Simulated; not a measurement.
Records of electronic-structure calculations.

**YAu (Pm-3m): phonons and vibrational spectra**

The structure is cubic, space group Pm-3m (No. 221). Conventional cell: a = 3.549 Å, b = 3.549 Å, c = 3.549 Å, α = 90.00°, β = 90.00°, γ = 90.00°. Nearest to Y lie 8 Au at 3.07 Å. Nearest to Au lie 8 Y at 3.07 Å. Farther neighbours are not listed.

```
method                                                  : DFT PBEsol, scalar-relativistic, plane waves, PAW; PAW set soft_1
program                                                 : unnamed code
settings of one run                                     : cutoff 420 eV, 12×12×12 k-mesh, 4×4×4 q-mesh, Methfessel-Paxton occupations, smearing width 0.2 eV, PAW set soft 1
cost                                                    : 4 runs, 5.4 min in all on 4 threads of Intel Xeon Platinum 8259CL at 2.50GHz (Skylake/Cascade Lake), shared host (the runs of this entry)
notes                                                   : With no gap, or one that is small against the smearing, the frequencies hang on the k mesh and the smearing, most of all near Kohn anomalies. Spin-orbit coupling is left out, which can matter for the heavy elements here. The PAW files were made for PBE and serve the other functionals too. These are harmonic frequencies at zero temperature: anharmonic shifts, linewidths and thermal expansion are left out.
space group after relaxation (within 0.01 Å)            : Pm-3m
volume per atom                                         : 22.4 Å³
electronic character                                    : no gap on this mesh
highest optical mode at the zone centre (no LO-TO term) : 105 cm⁻¹
lowest optical zone-centre mode                         : 105 cm⁻¹
lowest mode on the q mesh (acoustic modes at Γ apart)   : 7.4 cm⁻¹
highest frequency on the path or at a solved wavevector : 182 cm⁻¹
zero-point energy per atom                              : 16.5 meV
heat capacity at 300 K                                  : 24.5 J/(mol atoms K)
vibrational entropy at 300 K                            : 50.5 J/(mol atoms K)
Debye temperature (second moment)                       : 186 K
imaginary modes on the 4×4×4 q mesh                     : none
```

The structure is a minimum as far as tested: no mode is imaginary at the 10 irreducible wavevectors of the 4×4×4 mesh, and the softest away from the acoustic zeros lies at 7 cm⁻¹. The optical modes at Γ form one degenerate level at 105 cm⁻¹.

[Logs are printed without paths, hosts, clocks, repeated set-up lines and the standing remarks that a program may print on its own settings, such as how far it seeks lower states.]

[Hosts, paths, dates, database ids (printed as entryN), source tags and the programs' standing remarks are cut or masked in the printed files.]
